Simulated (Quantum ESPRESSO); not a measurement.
**Bands by layer and vacuum level of the (100) face of rock-salt MgO (16-atom slab)**

Aim: the bands that angle-resolved photoemission would see on the (100) face of rock-salt MgO (16-atom slab), and the vacuum level.

Calculated with Quantum ESPRESSO 7.5; DFT, PBEsol, plane waves, ultrasoft GBRV pseudopotentials, scalar-relativistic.

## 1. The structure

The cell holds 16 atoms: 8 Mg and 8 O. Cell: a = 2.982 Å, b = 4.217 Å, c = 30.759 Å, α = 90.0°, β = 90.0°, γ = 135.0°. It derives from MgO. How the cell was made: stoichiometric; both faces alike; atoms in the cell: 16. Regions: L1, 2 atoms (1 O and 1 Mg); L2, 2 atoms (1 O and 1 Mg); L3, 2 atoms (1 O and 1 Mg); mid, 4 atoms (2 Mg and 2 O); rest, 6 atoms (3 Mg and 3 O). Vacuum lies along c.

## 2. Relaxation

Levels and vacuum steps follow bond lengths, so the atoms are relaxed first. 4 atoms are held to stand for the bulk.

File relax.in:

```
&control
  calculation = 'relax'
  prefix = 'pes'
  outdir = './tmp'
  pseudo_dir = './pp'
  tprnfor = .true.
  nstep = 45
  forc_conv_thr = 0.00117
/
&system
  ibrav = 0
  nat = 16
  ntyp = 2
  ecutwfc = 40.0
  ecutrho = 200.0
  occupations = 'smearing'
  nbnd = 77
  smearing = 'fd'
  degauss = 0.00147
/
&electrons
  conv_thr = 9.6e-08
  mixing_beta = 0.3
  electron_maxstep = 120
  mixing_mode = 'local-TF'
/
&ions
/
ATOMIC_SPECIES
Mg 24.3050 mg_pbesol_v1.4.uspp.F.UPF
O 15.9990 o_pbesol_v1.2.uspp.F.UPF
CELL_PARAMETERS angstrom
 2.981869296 0.000000000 0.000000000
 -2.981869296 2.981869296 0.000000000
 0.000000000 0.000000000 30.759500000
ATOMIC_POSITIONS crystal
Mg 1.000000000 1.000000000 0.739917749
O 1.000000000 0.500000000 0.739917749
Mg 1.000000000 0.500000000 0.671369821
O 1.000000000 1.000000000 0.671369821
Mg 1.000000000 1.000000000 0.602821892
O 1.000000000 0.500000000 0.602821892
Mg 1.000000000 0.500000000 0.534273964 0 0 0
O 1.000000000 1.000000000 0.534273964 0 0 0
Mg 1.000000000 1.000000000 0.465726036 0 0 0
O 1.000000000 0.500000000 0.465726036 0 0 0
Mg 1.000000000 0.500000000 0.397178108
O 1.000000000 1.000000000 0.397178108
Mg 1.000000000 1.000000000 0.328630179
O 1.000000000 0.500000000 0.328630179
Mg 1.000000000 0.500000000 0.260082251
O 1.000000000 1.000000000 0.260082251
K_POINTS automatic
10 10 1 0 0 0
```

Run with:

```bash
OMP_NUM_THREADS=1 mpirun -n 4 pw.x -nk 4 -in relax.in > relax.out
```

The log of the run:

```text
Program PWSCF v.7.5 starts

     This program is part of the open-source Quantum ESPRESSO suite
     for quantum simulation of materials; please cite
         "P. Giannozzi et al., J. Phys.:Condens. Matter 21 395502 (2009);
         "P. Giannozzi et al., J. Phys.:Condens. Matter 29 465901 (2017);
         "P. Giannozzi et al., J. Chem. Phys. 152 154105 (2020);
          URL
     in publications or presentations arising from this work. More details at

     Parallel version (MPI & OpenMP), running on       4 processor cores
     Number of MPI processes:                 4
     Threads/MPI process:                     1

     MPI processes distributed on     1 nodes
     5239 MiB available memory on the printing compute node when the environment starts

     Current dimensions of program PWSCF are:
     Max number of different atomic species (ntypx) = 10
     Max number of k-points (npk) =  40000
     Max angular momentum in pseudopotentials (lmaxx) =  4
     Message from routine setup:
     using ibrav=0 with symmetry is DISCOURAGED, use correct ibrav instead

     K-points division:     npool     =       4
     Subspace diagonalization in iterative solution of the eigenvalue problem:
     a serial algorithm will be used

     G-vector sticks info
     --------------------
     sticks:   dense  smooth     PW     G-vecs:    dense   smooth      PW
     Sum         505     405    129                88205    63095   11203

     Using Slab Decomposition

     bravais-lattice index     =            0
     lattice parameter (alat)  =       5.6349  a.u.
     unit-cell volume          =    1845.6659 (a.u.)^3
     number of atoms/cell      =           16
     number of atomic types    =            2
     number of electrons       =       128.00
     number of Kohn-Sham states=           77
     kinetic-energy cutoff     =      40.0000  Ry
     charge density cutoff     =     200.0000  Ry
     scf convergence threshold =      9.6E-08
     mixing beta               =       0.3000
     number of iterations used =            8  local-TF  mixing
     energy convergence thresh.=      1.0E-04
     force convergence thresh. =      1.2E-03
     Exchange-correlation= SLA  PW   PSX  PSC
                           (   1   4  10   8   0   0   0)
     nstep                     =           45

     celldm(1)=   5.634916  celldm(2)=   0.000000  celldm(3)=   0.000000
     celldm(4)=   0.000000  celldm(5)=   0.000000  celldm(6)=   0.000000

     crystal axes: (cart. coord. in units of alat)
               a(1) = (   1.000000   0.000000   0.000000 )
               a(2) = (  -1.000000   1.000000   0.000000 )
               a(3) = (   0.000000   0.000000  10.315509 )

     reciprocal axes: (cart. coord. in units 2 pi/alat)
               b(1) = (  1.000000  1.000000 -0.000000 )
               b(2) = (  0.000000  1.000000  0.000000 )
               b(3) = (  0.000000 -0.000000  0.096941 )

     PseudoPot. # 1 for Mg read from file:
     ./pp/mg_pbesol_v1.4.uspp.F.UPF
     Pseudo is Ultrasoft, Zval = 10.0
     Generated by new atomic code, or converted to UPF format
     Using radial grid of  821 points,  7 beta functions with:
                l(1) =   0
                l(2) =   0
                l(3) =   0
                l(4) =   1
                l(5) =   1
                l(6) =   2
                l(7) =   2
     Q(r) pseudized with  8 coefficients,  rinner =    1.200   1.200   1.200
                                                       1.200   1.200

     PseudoPot. # 2 for O  read from file:
     ./pp/o_pbesol_v1.2.uspp.F.UPF
     Pseudo is Ultrasoft + core correction, Zval =  6.0
     Generated by new atomic code, or converted to UPF format
     Using radial grid of  737 points,  5 beta functions with:
                l(1) =   0
                l(2) =   0
                l(3) =   1
                l(4) =   1
                l(5) =   2
     Q(r) pseudized with  8 coefficients,  rinner =    0.900   0.900   0.900
                                                       0.900   0.900

     atomic species   valence    mass     pseudopotential
     Mg               10.00    24.30500     Mg( 1.00)
     O                 6.00    15.99900     O ( 1.00)

     16 Sym. Ops., with inversion, found ( 8 have fractional translation)

   Cartesian axes

     site n.     atom                  positions (alat units)
         1        Mg     tau(   1) = (   0.0000000   1.0000000   7.6326283  )
         2        O      tau(   2) = (   0.5000000   0.5000000   7.6326283  )
         3        Mg     tau(   3) = (   0.5000000   0.5000000   6.9255215  )
         4        O      tau(   4) = (   0.0000000   1.0000000   6.9255215  )
         5        Mg     tau(   5) = (   0.0000000   1.0000000   6.2184147  )
         6        O      tau(   6) = (   0.5000000   0.5000000   6.2184147  )
         7        Mg     tau(   7) = (   0.5000000   0.5000000   5.5113080  )
         8        O      tau(   8) = (   0.0000000   1.0000000   5.5113080  )
         9        Mg     tau(   9) = (   0.0000000   1.0000000   4.8042012  )
        10        O      tau(  10) = (   0.5000000   0.5000000   4.8042012  )
        11        Mg     tau(  11) = (   0.5000000   0.5000000   4.0970944  )
        12        O      tau(  12) = (   0.0000000   1.0000000   4.0970944  )
        13        Mg     tau(  13) = (   0.0000000   1.0000000   3.3899876  )
        14        O      tau(  14) = (   0.5000000   0.5000000   3.3899876  )
        15        Mg     tau(  15) = (   0.5000000   0.5000000   2.6828808  )
        16        O      tau(  16) = (   0.0000000   1.0000000   2.6828808  )

     number of k points=    21  Fermi-Dirac smearing, width (Ry)=  0.0015
                       cart. coord. in units 2pi/alat
        k(    1) = (   0.0000000   0.0000000   0.0000000), wk =   0.0200000
        k(    2) = (   0.0000000   0.1000000   0.0000000), wk =   0.0800000
        k(    3) = (   0.0000000   0.2000000   0.0000000), wk =   0.0800000
        k(    4) = (   0.0000000   0.3000000   0.0000000), wk =   0.0800000
        k(    5) = (   0.0000000   0.4000000   0.0000000), wk =   0.0800000
        k(    6) = (   0.0000000  -0.5000000   0.0000000), wk =   0.0400000
        k(    7) = (   0.1000000   0.1000000   0.0000000), wk =   0.0800000
        k(    8) = (   0.1000000   0.2000000   0.0000000), wk =   0.1600000
        k(    9) = (   0.1000000   0.3000000   0.0000000), wk =   0.1600000
        k(   10) = (   0.1000000   0.4000000   0.0000000), wk =   0.1600000
        k(   11) = (   0.1000000   0.5000000   0.0000000), wk =   0.0800000
[...]
total energy              =   -1260.75869673 Ry
[...]
iteration #  7     ecut=    40.00 Ry     beta= 0.30
     Davidson diagonalization with overlap
     ethr =  8.66E-10,  avg # of iterations =  2.0

[...]
total cpu time spent up to now is      653.7 secs

     total energy              =   -1260.75869673 Ry
     estimated scf accuracy    <       0.00000072 Ry

     iteration #  8     ecut=    40.00 Ry     beta= 0.30
     Davidson diagonalization with overlap
     ethr =  5.60E-10,  avg # of iterations =  2.3

     negative rho (up, down):  2.673E-04 0.000E+00

     total cpu time spent up to now is      664.2 secs

     total energy              =   -1260.75869671 Ry
     estimated scf accuracy    <       0.00000057 Ry

     iteration #  9     ecut=    40.00 Ry     beta= 0.30
     Davidson diagonalization with overlap
     ethr =  4.42E-10,  avg # of iterations =  2.0

     negative rho (up, down):  2.645E-04 0.000E+00

     total cpu time spent up to now is      674.3 secs

     total energy              =   -1260.75869675 Ry
     estimated scf accuracy    <       0.00000028 Ry

     iteration # 10     ecut=    40.00 Ry     beta= 0.30
     Davidson diagonalization with overlap
     ethr =  2.16E-10,  avg # of iterations =  1.2

     negative rho (up, down):  3.148E-04 0.000E+00

     total cpu time spent up to now is      684.0 secs

     total energy              =   -1260.75869657 Ry
     estimated scf accuracy    <       0.00000021 Ry

     iteration # 11     ecut=    40.00 Ry     beta= 0.30
     Davidson diagonalization with overlap
     ethr =  1.65E-10,  avg # of iterations =  2.0

     negative rho (up, down):  3.192E-04 0.000E+00

     total cpu time spent up to now is      694.7 secs

     total energy              =   -1260.75869659 Ry
     estimated scf accuracy    <       0.00000011 Ry

     iteration # 12     ecut=    40.00 Ry     beta= 0.30
     Davidson diagonalization with overlap
     ethr =  8.22E-11,  avg # of iterations =  2.0

     negative rho (up, down):  3.229E-04 0.000E+00

     total cpu time spent up to now is      705.5 secs

     total energy              =   -1260.75869660 Ry
     estimated scf accuracy    <       0.00000002 Ry

     iteration # 13     ecut=    40.00 Ry     beta= 0.30
     Davidson diagonalization with overlap
     ethr =  1.70E-11,  avg # of iterations =  1.6

     negative rho (up, down):  3.123E-04 0.000E+00

     total cpu time spent up to now is      715.3 secs

     total energy              =   -1260.75869661 Ry
     estimated scf accuracy    <       0.00000001 Ry

     iteration # 14     ecut=    40.00 Ry     beta= 0.30
     Davidson diagonalization with overlap
     ethr =  9.12E-12,  avg # of iterations =  2.0

     negative rho (up, down):  3.056E-04 0.000E+00

     total cpu time spent up to now is      725.7 secs

     End of self-consistent calculation

[...]
k = 0.0000-0.5000 0.0000 (  7964 PWs)   bands (ev):

[...]
k = 0.2000 0.3000 0.0000 (  7869 PWs)   bands (ev):

[...]
k = 0.2000 0.4000 0.0000 (  7879 PWs)   bands (ev):

[...]
11.1781  11.5464  11.6295  12.0782  12.2266

          k = 0.2000 0.5000 0.0000 (  7910 PWs)   bands (ev):

[...]
11.5223  11.5223  11.7384  11.7387  12.1191

          k = 0.3000 0.3000 0.0000 (  7832 PWs)   bands (ev):

[...]
11.6682  11.9401  12.2001  12.2138  12.7799

          k = 0.3000 0.4000 0.0000 (  7868 PWs)   bands (ev):

[...]
11.8557  11.8711  11.9048  11.9089  12.1020

          k = 0.3000 0.5000 0.0000 (  7874 PWs)   bands (ev):

[...]
11.8104  11.8104  11.9994  11.9995  12.4715

          k = 0.4000 0.4000 0.0000 (  7830 PWs)   bands (ev):

[...]
12.0367  12.0973  12.2581  12.2602  12.5642

          k = 0.4000 0.5000 0.0000 (  7826 PWs)   bands (ev):

[...]
12.0801  12.0801  12.4382  12.4384  12.6524

          k =-0.5000-0.5000 0.0000 (  7784 PWs)   bands (ev):

[...]
-37.4755 -37.4755 -37.4038 -37.4038 -37.4038 -37.4038 -37.0857 -37.0857
   -37.0770 -37.0770 -37.0671 -37.0671 -37.0570 -37.0570 -37.0481 -37.0481
   -37.0453 -37.0453 -37.0443 -37.0443 -37.0433 -37.0433 -37.0305 -37.0305
   -13.7692 -13.7692 -13.7297 -13.7297 -13.6989 -13.6989 -13.2061 -13.2061
    -2.2081  -2.2081  -2.0001  -2.0001  -1.6596  -1.6596  -1.2126  -1.2126
    -0.7232  -0.7232  -0.2623  -0.2623   0.0833   0.0833   0.1212   0.1212
     0.2221   0.2221   0.3798   0.3798   0.3918   0.3918   1.2555   1.2555
    10.4057  10.4057  10.9362  10.9362  11.3816  11.3816  11.9240  11.9240
    12.0132  12.0132  12.5563  12.6939  12.6939

     the Fermi energy is     2.6133 ev

!    total energy              =   -1260.75869662 Ry
     estimated scf accuracy    <          2.4E-09 Ry
     smearing contrib. (-TS)   =       0.00000000 Ry
     internal energy E=F+TS    =   -1260.75869662 Ry

     The total energy is F=E-TS. E is the sum of the following terms:
     one-electron contribution =  -13708.71492560 Ry
     hartree contribution      =    6864.05165156 Ry
     xc contribution           =    -192.44974291 Ry
     ewald contribution        =    5776.35432032 Ry

     convergence has been achieved in  14 iterations

     negative rho (up, down):  3.056E-04 0.000E+00

     Forces acting on atoms (cartesian axes, Ry/au):

[...]
atom    9 type  1   force =     0.00000000    0.00000000   -0.00015986
     atom   10 type  2   force =     0.00000000    0.00000000    0.00015977
     atom   11 type  1   force =     0.00000000    0.00000000    0.00040069
     atom   12 type  2   force =     0.00000000    0.00000000   -0.00028747
     atom   13 type  1   force =     0.00000000    0.00000000   -0.00097307
     atom   14 type  2   force =     0.00000000    0.00000000    0.00091766
     atom   15 type  1   force =     0.00000000    0.00000000   -0.00032984
     atom   16 type  2   force =     0.00000000    0.00000000    0.00032117

     Total force =     0.002119     Total SCF correction =     0.000176
     Energy error            =      8.1E-05 Ry
     Gradient error          =      9.7E-04 Ry/Bohr

     bfgs converged in   4 scf cycles and   3 bfgs steps
     (criteria: energy <  1.0E-04 Ry, force <  1.2E-03 Ry/Bohr)

     End of BFGS Geometry Optimization

     Final energy             =   -1260.7586966246 Ry

     File ./tmp/pes.bfgs deleted, as requested
Begin final coordinates

ATOMIC_POSITIONS (crystal)
[...]
Mg               1.0000000000        1.0000000000        0.6028076114
O                1.0000000000        0.5000000000        0.6028258628
Mg               1.0000000000        0.5000000000        0.5342739640    0   0   0
O                1.0000000000        1.0000000000        0.5342739640    0   0   0
Mg               1.0000000000        1.0000000000        0.4657260360    0   0   0
O                1.0000000000        0.5000000000        0.4657260360    0   0   0
Mg               1.0000000000        0.5000000000        0.3971923886
O                1.0000000000        1.0000000000        0.3971741372
Mg               1.0000000000        1.0000000000        0.3285286603
O                1.0000000000        0.5000000000        0.3287350528
Mg               1.0000000000        0.5000000000        0.2608467352
O                1.0000000000        1.0000000000        0.2593010709
End final coordinates

     XML data file, charge density, pseudopotentials, collected wavefunctions

     Called by init_run:

     Called by electrons:

     Called by c_bands:

     Called by *egterg:

     Called by h_psi:
                                        0.00s GPU  (    1570 calls)

     General routines

     Parallel routines

=------------------------------------------------------------------------------=
   JOB DONE.
=------------------------------------------------------------------------------=
```

It took 12 min on 4 MPI ranks of Arm Neoverse V1, shared host.

The steps of the relaxation:

```
step  energy less that of the first step (eV)  largest force (eV/Å)
   1                                   0.0000                0.4312
   2                                  -0.0123                0.2640
   3                                  -0.0192                0.0891
   4                                  -0.0203                0.0250
```

The atoms that moved most (Å):

```
atom     dx     dy      dz  length
  O2  0.000  0.000   0.024   0.024
 O16  0.000  0.000  -0.024   0.024
Mg15  0.000  0.000   0.024   0.024
 Mg1  0.000  0.000  -0.024   0.024
```

Numbers from this step:

| Property | Result |
| --- | --- |
| free energy | -17153.4959 eV |
| Fermi energy | 2.613 eV |
| gap on the k-mesh | 3.753 eV |

The relaxation ends 1.3 meV an atom lower, with a reported largest force of 0.025 eV/Å.

[end of part 1 of 6]

[Logs are printed without paths, hosts, clocks, repeated set-up lines and the standing remarks that a program may print on its own settings, such as how far it seeks lower states.]

[Hosts, paths, dates, database ids (printed as entryN), source tags and the programs' standing remarks are cut or masked in the printed files.]

[Maps of the electrostatic potential energy from the unnamed code leave out the sawtooth potential of an applied field or a dipole correction, so their vacuum need not be flat; work functions include it.]
